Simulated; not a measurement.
An input for the program (Cu2SO4 (layers cut from the bulk crystal)):

```yaml
crystal:
  lattice:
    - [5.8120295181, 0.1135284088, 0.0]
    - [-1.68758564, 4.089025637, 0.0]
    - [0.0, 0.0, 34.2]
  atoms:
    - { symbol: O, position: [0.7209735642, 0.5523450063, 0.4196106274] }
    - { symbol: O, position: [0.0426444358, 0.3294639937, 0.4196106274] }
    - { symbol: Cu, position: [0.381809, 0.4409045, 0.4259305225] }
    - { symbol: S, position: [0.881809, 0.4409045, 0.4454471223] }
    - { symbol: Cu, position: [0.381809, 0.9409045, 0.4704097829] }
    - { symbol: O, position: [0.0354047719, 0.7106823088, 0.4718623154] }
    - { symbol: O, position: [0.7282132281, 0.1711266912, 0.4718623154] }
    - { symbol: O, position: [0.5354047719, 0.7106823088, 0.5281376846] }
    - { symbol: O, position: [0.2282132281, 0.1711266912, 0.5281376846] }
    - { symbol: Cu, position: [0.881809, 0.9409045, 0.5295902171] }
    - { symbol: S, position: [0.381809, 0.4409045, 0.5545528777] }
    - { symbol: Cu, position: [0.881809, 0.4409045, 0.5740694775] }
    - { symbol: O, position: [0.2209735642, 0.5523450063, 0.5803893726] }
    - { symbol: O, position: [0.5426444358, 0.3294639937, 0.5803893726] }
  periodic: [true, true, false]
kpoints:
  mp_grid: { grid: [4, 6, 1] }
  band_path:
    path: [[0, 0, 0], [0.5, 0, 0], [0.5, 0.5, 0], [0, 0.5, 0], [0, 0, 0]]
    npoints: 10
hamiltonian:
  xc: pbe
scf:
  occupations: { method: fermi_dirac, width: 0.02 }
  n_extra_bands: 8
output:
  eigenvalues: true
  write_density: true
  write_potential: true
  elf: true
  volumetric_format: npy
```

```sh
dft run input.yaml --threads 4 --pin off --max-ram 17510MiB --backend cpu --events-out ev --progress --plain --runs-dir out
```

How long will it take on 4 threads of Arm Neoverse V1, shared host, and how much memory?

It took 42 s; on shared hardware allow 21 s to 83 s. Peak host memory was 2.4 GiB. The sizes that set the cost: 16071 plane waves a state, 14 irreducible k points and 10 SCF cycles.

[Paths, hosts, dates, memory and timing lines, banners, echoed tables and standing remarks are left out of the program output.]

[Logs are printed without paths, hosts, clocks, repeated set-up lines and the standing remarks that a program may print on its own settings, such as how far it seeks lower states.]

[Runs of the session that timed out or met a known fault of the program may be left out.]

[Cells called generated may have been cut or substituted from an entry of the Crystallography Open Database or the Materials Project.]

[Hosts, paths, dates, database ids (printed as entryN), source tags and the programs' standing remarks are cut or masked in the printed files.]
